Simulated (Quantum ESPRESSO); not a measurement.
# GaSb: band edges against volume, part 2 of 3

How do the gap and the masses of GaSb follow its volume? The cell was relaxed beforehand at this level; its volume lies 1.1 % under that of the starting entry.

Quantum ESPRESSO 7.5; DFT PBEsol, scalar-relativistic, plane waves, GBRV ultrasoft pseudopotentials.

So far, gap (eV): step 4 (band edges, V/V0 = 1) 0.0625; step 6 (cell volume -2.0 %) 0.208; step 9 (cell volume -4.0 %) 0.359.

The database entry behind the starting cell differs from later determinations by our own check (about 0.4 % long), so it need not match the best structure at ambient conditions.

### 10. Cell, V/V0 = 1.04

The cell differs from the one that the last finished run ended in (a 4.251 → 4.366 Å, b 4.251 → 4.366 Å, c 4.251 → 4.366 Å).

The input, scf.in:

```
&CONTROL
  calculation = 'scf'
  prefix      = 'x'
  outdir      = './tmp'
  pseudo_dir  = './pseudo'
  tprnfor     = .true.
  tstress     = .true.
/
&SYSTEM
  ibrav       = 0
  nat         = 2
  ntyp        = 2
  ecutwfc     = 45.0
  ecutrho     = 270.0
  occupations = 'smearing'
  smearing    = 'gaussian'
  degauss     = 0.001
/
&ELECTRONS
  conv_thr         = 1.0d-10
  mixing_beta      = 0.7
  electron_maxstep = 100
/
ATOMIC_SPECIES
 Ga     69.7230  Ga.upf
 Sb    121.7600  Sb.upf
CELL_PARAMETERS angstrom
     0.000000000    3.087444465    3.087444465
     3.087444465    0.000000000    3.087444465
     3.087444465    3.087444465    0.000000000
ATOMIC_POSITIONS crystal
 Ga     0.000000000   0.000000000   0.000000000
 Sb     0.750000000   0.750000000   0.750000000
K_POINTS automatic
 8 8 8 0 0 0
```

On the command line:

```
OMP_NUM_THREADS=1 mpirun -n 4 pw.x -nk 4 -in scf.in > scf.out
```

The program printed:

```text
[banner, memory and clock lines left out]
Program PWSCF v.7.5

     Message from routine setup:
     using ibrav=0 with symmetry is DISCOURAGED, use correct ibrav instead

     G-vector sticks info

     bravais-lattice index     =            0
     lattice parameter (alat)  =       8.2511  a.u.
     unit-cell volume          =     397.2136 (a.u.)^3
     number of atoms/cell      =            2
     number of atomic types    =            2
[...]
Total force =     0.000000     Total SCF correction =     0.000000

     Computing stress (Cartesian axis) and pressure

          total   stress  (Ry/bohr**3)                   (kbar)     P=      -18.68
  -0.00012695  -0.00000000  -0.00000000          -18.68       -0.00       -0.00
  -0.00000000  -0.00012695  -0.00000000           -0.00      -18.68       -0.00
  -0.00000000  -0.00000000  -0.00012695           -0.00       -0.00      -18.68

     XML data file, charge density, pseudopotentials, collected wavefunctions
[key lines of the parts left out:]
!    total energy              =    -599.61100087 Ry
the Fermi energy is     7.7472 ev
convergence has been achieved in  14 iterations
```

Wall time 12 s (4 MPI ranks of Arm Neoverse V1, shared host); peak memory 0.17 GiB.

The pressure is -1.87 GPa.

The run ends at a pressure of -1.87 GPa.

### 11. Cell, V/V0 = 0.94

The cell differs from the one that the last finished run ended in (a 4.366 → 4.222 Å, b 4.366 → 4.222 Å, c 4.366 → 4.222 Å).

Changes to scf.in since step 10:

```diff
@@ -27,5 +27,5 @@
 CELL_PARAMETERS angstrom
-     0.000000000    3.087444465    3.087444465
-     3.087444465    0.000000000    3.087444465
-     3.087444465    3.087444465    0.000000000
+     0.000000000    2.985135111    2.985135111
+     2.985135111    0.000000000    2.985135111
+     2.985135111    2.985135111    0.000000000
 ATOMIC_POSITIONS crystal
```

The program printed:

```text
[banner, memory and clock lines left out]
Program PWSCF v.7.5

     Message from routine setup:
     using ibrav=0 with symmetry is DISCOURAGED, use correct ibrav instead

     G-vector sticks info

     bravais-lattice index     =            0
     lattice parameter (alat)  =       7.9777  a.u.
     unit-cell volume          =     359.0199 (a.u.)^3
     number of atoms/cell      =            2
     number of atomic types    =            2
[...]
Total force =     0.000000     Total SCF correction =     0.000000

     Computing stress (Cartesian axis) and pressure

          total   stress  (Ry/bohr**3)                   (kbar)     P=       38.12
   0.00025915   0.00000000  -0.00000000           38.12        0.00       -0.00
  -0.00000000   0.00025915   0.00000000           -0.00       38.12        0.00
  -0.00000000  -0.00000000   0.00025915           -0.00       -0.00       38.12

     XML data file, charge density, pseudopotentials, collected wavefunctions
[key lines of the parts left out:]
!    total energy              =    -599.60800037 Ry
the Fermi energy is     9.5642 ev
convergence has been achieved in  13 iterations
```

Elapsed: 11 s, on 4 MPI ranks; peak memory 0.17 GiB.

The pressure is 3.81 GPa.

The run ends at a pressure of 3.81 GPa.

### 12. Band edges, V/V0 = 0.94

The input, bands.in:

```
&CONTROL
  verbosity = 'high'
  calculation = 'bands'
  prefix      = 'x'
  outdir      = './tmp'
  pseudo_dir  = './pseudo'
/
&SYSTEM
  nbnd = 25
  ibrav       = 0
  nat         = 2
  ntyp        = 2
  ecutwfc     = 45.0
  ecutrho     = 270.0
  occupations = 'smearing'
  smearing    = 'gaussian'
  degauss     = 0.001
/
&ELECTRONS
  diago_full_acc = .true.
  diago_thr_init = 1.0d-9
  conv_thr         = 1.0d-10
  mixing_beta      = 0.7
  electron_maxstep = 100
/
ATOMIC_SPECIES
 Ga     69.7230  Ga.upf
 Sb    121.7600  Sb.upf
CELL_PARAMETERS angstrom
     0.000000000    2.985135111    2.985135111
     2.985135111    0.000000000    2.985135111
     2.985135111    2.985135111    0.000000000
ATOMIC_POSITIONS crystal
 Ga     0.000000000   0.000000000   0.000000000
 Sb     0.750000000   0.750000000   0.750000000
K_POINTS crystal
 212
   0.000000000  0.000000000  0.000000000 1
   0.000000000  0.003800792  0.003800792 1
   0.003800792  0.000000000  0.003800792 1
   0.003800792  0.003800792  0.000000000 1
   0.002687566  0.002687566  0.005375132 1
  -0.002687566  0.002687566  0.000000000 1
   0.002687566  0.005375132  0.002687566 1
  -0.002687566  0.000000000  0.002687566 1
      [... 204 more points cut here ...]
```

On the command line:

```
OMP_NUM_THREADS=1 mpirun -n 4 pw.x -nk 4 -in bands.in > bands.out
```

The program printed:

```text
[banner, memory and clock lines left out]
Program PWSCF v.7.5

     Atomic positions and unit cell read from directory:
     ./tmp/x.save/

     Message from routine setup:
     using ibrav=0 with symmetry is DISCOURAGED, use correct ibrav instead

     G-vector sticks info

     bravais-lattice index     =            0
     lattice parameter (alat)  =       7.9777  a.u.
     unit-cell volume          =     359.0199 (a.u.)^3
     number of atoms/cell      =            2
     number of atomic types    =            2
     number of electrons       =        34.00
[...]
18.6810

          k = 0.0054-0.0000 0.0000 (  1837 PWs)   bands (ev):

[...]
18.6815

          k =-0.0000 0.0054 0.0000 (  1837 PWs)   bands (ev):

[...]
18.6815

          k = 0.0000-0.0000 0.0054 (  1837 PWs)   bands (ev):

[...]
18.6815

     [... levels at further points cut ...]
          k = 0.6154-0.0310-0.0310 (  1810 PWs)   bands (ev):

[...]
-6.0199  -5.9273  -5.9270  -5.9139  -5.8940  -0.4190   2.3522   6.2890
     6.3835   9.9331  10.4638  17.6259  17.7476  19.2297  20.6305  20.7502
    21.4493

     XML data file, pseudopotentials, collected wavefunctions
```

Run time: 27 s. Hardware: 4 MPI ranks; peak memory 0.17 GiB; 1.8 min of CPU time.

Principal masses from central differences at 0.008 and 0.03 1/Å; none where several bands meet, where no mass tensor could be fitted or where the gap at the point is too small for a parabola; 0.04 and 0.08 1/Å away from Γ, extrapolated to zero step, since the plane-wave count jumps with k. Band extrema:

```csv
band,point,k1,k2,k3,valleys in the zone,degeneracy,E - E_VBM (eV),direct gap there (eV),m1 (m_e),m2 (m_e),m3 (m_e),DOS mass of one valley (m_e),conductivity mass (m_e),non-parabolicity (1/eV)
conduction,Γ,0,0,0,1,1,0.5162,0.5162,0.0289,0.0289,0.0289,0.0289,0.0289,2.1
conduction,L,0,0.5,0,4,1,0.5121,1.787,0.0838,0.0838,1.63,0.225,0.123,0.4
valence,Γ,0,0,0,1,3,0,0.5162,-,-,-,-,-,-
conduction,Γ-X 0.83,0,0.4132,0.4132,6,1,0.7039,3.425,0.187,0.187,1.09,0.336,0.258,-
```

The gap is 0.512 eV, +450 meV against the first member of the series.

### 13. Cell, V/V0 = 1.06

The cell differs from the one that the last finished run ended in (a 4.222 → 4.394 Å, b 4.222 → 4.394 Å, c 4.222 → 4.394 Å).

Changes to scf.in since step 11:

```diff
@@ -27,5 +27,5 @@
 CELL_PARAMETERS angstrom
-     0.000000000    2.985135111    2.985135111
-     2.985135111    0.000000000    2.985135111
-     2.985135111    2.985135111    0.000000000
+     0.000000000    3.107110247    3.107110247
+     3.107110247    0.000000000    3.107110247
+     3.107110247    3.107110247    0.000000000
 ATOMIC_POSITIONS crystal
```

On the command line:

```
OMP_NUM_THREADS=1 mpirun -n 4 pw.x -nk 4 -in scf.in > scf.out
```

The program printed:

```text
[banner, memory and clock lines left out]
Program PWSCF v.7.5

     Message from routine setup:
     using ibrav=0 with symmetry is DISCOURAGED, use correct ibrav instead

     G-vector sticks info

     bravais-lattice index     =            0
     lattice parameter (alat)  =       8.3037  a.u.
     unit-cell volume          =     404.8523 (a.u.)^3
     number of atoms/cell      =            2
     number of atomic types    =            2
[...]
Total force =     0.000000     Total SCF correction =     0.000000

     Computing stress (Cartesian axis) and pressure

          total   stress  (Ry/bohr**3)                   (kbar)     P=      -26.79
  -0.00018212  -0.00000000  -0.00000000          -26.79       -0.00       -0.00
  -0.00000000  -0.00018212  -0.00000000           -0.00      -26.79       -0.00
  -0.00000000  -0.00000000  -0.00018212           -0.00       -0.00      -26.79

     XML data file, charge density, pseudopotentials, collected wavefunctions
[key lines of the parts left out:]
!    total energy              =    -599.61004356 Ry
the Fermi energy is     7.4999 ev
convergence has been achieved in  14 iterations
```

It took 12 s on 4 MPI ranks; peak memory 0.17 GiB; 47 s of CPU time.

The pressure is -2.68 GPa.

The run ends at a pressure of -2.68 GPa.

### 14. Cell, V/V0 = 0.91

The cell differs from the one that the last finished run ended in (a 4.394 → 4.176 Å, b 4.394 → 4.176 Å, c 4.394 → 4.176 Å).

Changes to scf.in since step 13:

```diff
@@ -27,5 +27,5 @@
 CELL_PARAMETERS angstrom
-     0.000000000    3.107110247    3.107110247
-     3.107110247    0.000000000    3.107110247
-     3.107110247    3.107110247    0.000000000
+     0.000000000    2.953034396    2.953034396
+     2.953034396    0.000000000    2.953034396
+     2.953034396    2.953034396    0.000000000
 ATOMIC_POSITIONS crystal
```

The program printed:

```text
[banner, memory and clock lines left out]
Program PWSCF v.7.5

     Message from routine setup:
     using ibrav=0 with symmetry is DISCOURAGED, use correct ibrav instead

     G-vector sticks info

     bravais-lattice index     =            0
     lattice parameter (alat)  =       7.8919  a.u.
     unit-cell volume          =     347.5619 (a.u.)^3
     number of atoms/cell      =            2
     number of atomic types    =            2
[...]
Total force =     0.000000     Total SCF correction =     0.000000

     Computing stress (Cartesian axis) and pressure

          total   stress  (Ry/bohr**3)                   (kbar)     P=       63.13
   0.00042914   0.00000000  -0.00000000           63.13        0.00       -0.00
   0.00000000   0.00042914  -0.00000000            0.00       63.13       -0.00
  -0.00000000   0.00000000   0.00042914           -0.00        0.00       63.13

     XML data file, charge density, pseudopotentials, collected wavefunctions
[key lines of the parts left out:]
!    total energy              =    -599.60369906 Ry
the Fermi energy is     9.8430 ev
convergence has been achieved in  14 iterations
```

The job ended after 11 s (4 MPI ranks; peak memory 0.17 GiB).

The pressure is 6.31 GPa.

The run ends at a pressure of 6.31 GPa.

### 15. Band edges, V/V0 = 0.91

The input, bands.in:

```
&CONTROL
  verbosity = 'high'
  calculation = 'bands'
  prefix      = 'x'
  outdir      = './tmp'
  pseudo_dir  = './pseudo'
/
&SYSTEM
  nbnd = 25
  ibrav       = 0
  nat         = 2
  ntyp        = 2
  ecutwfc     = 45.0
  ecutrho     = 270.0
  occupations = 'smearing'
  smearing    = 'gaussian'
  degauss     = 0.001
/
&ELECTRONS
  diago_full_acc = .true.
  diago_thr_init = 1.0d-9
  conv_thr         = 1.0d-10
  mixing_beta      = 0.7
  electron_maxstep = 100
/
ATOMIC_SPECIES
 Ga     69.7230  Ga.upf
 Sb    121.7600  Sb.upf
CELL_PARAMETERS angstrom
     0.000000000    2.953034396    2.953034396
     2.953034396    0.000000000    2.953034396
     2.953034396    2.953034396    0.000000000
ATOMIC_POSITIONS crystal
 Ga     0.000000000   0.000000000   0.000000000
 Sb     0.750000000   0.750000000   0.750000000
K_POINTS crystal
 212
   0.000000000  0.000000000  0.000000000 1
   0.000000000  0.003759920  0.003759920 1
   0.003759920  0.000000000  0.003759920 1
   0.003759920  0.003759920  0.000000000 1
   0.002658665  0.002658665  0.005317330 1
  -0.002658665  0.002658665  0.000000000 1
   0.002658665  0.005317330  0.002658665 1
  -0.002658665  0.000000000  0.002658665 1
      [... 204 more points cut here ...]
```

On the command line:

```
OMP_NUM_THREADS=1 mpirun -n 4 pw.x -nk 4 -in bands.in > bands.out
```

The program printed:

```text
[banner, memory and clock lines left out]
Program PWSCF v.7.5

     Atomic positions and unit cell read from directory:
     ./tmp/x.save/

     Message from routine setup:
     using ibrav=0 with symmetry is DISCOURAGED, use correct ibrav instead

     G-vector sticks info

     bravais-lattice index     =            0
     lattice parameter (alat)  =       7.8919  a.u.
     unit-cell volume          =     347.5619 (a.u.)^3
     number of atoms/cell      =            2
     number of atomic types    =            2
     number of electrons       =        34.00
[...]
19.1894

          k = 0.0053-0.0000 0.0000 (  1807 PWs)   bands (ev):

[...]
19.1898

          k =-0.0000 0.0053 0.0000 (  1807 PWs)   bands (ev):

[...]
19.1898

          k = 0.0000-0.0000 0.0053 (  1807 PWs)   bands (ev):

[...]
19.1898

     [... levels at further points cut ...]
          k = 0.6144-0.0307-0.0307 (  1754 PWs)   bands (ev):

[...]
-5.6232  -5.5192  -5.5189  -5.5060  -5.4836  -0.0761   2.7066   6.6486
     6.7457  10.3630  10.8950  18.3004  18.4138  19.9859  21.3511  21.3541
    22.1033

     XML data file, pseudopotentials, collected wavefunctions
```

The job ended after 26 s (4 MPI ranks; peak memory 0.17 GiB; 1.8 min of CPU time).

Principal masses from central differences at 0.008 and 0.03 1/Å; none where several bands meet, where no mass tensor could be fitted or where the gap at the point is too small for a parabola; 0.04 and 0.08 1/Å away from Γ, extrapolated to zero step, since the plane-wave count jumps with k. Band extrema:

```csv
band,point,k1,k2,k3,valleys in the zone,degeneracy,E - E_VBM (eV),direct gap there (eV),m1 (m_e),m2 (m_e),m3 (m_e),DOS mass of one valley (m_e),conductivity mass (m_e),non-parabolicity (1/eV)
conduction,Γ,0,0,0,1,1,0.7624,0.7624,0.0412,0.0412,0.0412,0.0412,0.0412,1.6
conduction,L,0,0.5,0,4,1,0.5874,1.921,0.0861,0.0861,1.67,0.231,0.126,0.38
valence,Γ,0,0,0,1,3,0,0.7624,-,-,-,-,-,-
conduction,Γ-X 0.83,0,0.4127,0.4127,6,1,0.6483,3.49,0.184,0.184,1.05,0.329,0.254,-
```

The gap is 0.587 eV, +525 meV against the first member of the series.

(Continued in part 3 of 3.)

[Launcher and loader lines and one remark on files are left out of these logs.]

[Logs are printed without paths, hosts, clocks, repeated set-up lines and the standing remarks that a program may print on its own settings, such as how far it seeks lower states.]

[Hosts, paths, dates, database ids (printed as entryN), source tags and the programs' standing remarks are cut or masked in the printed files.]
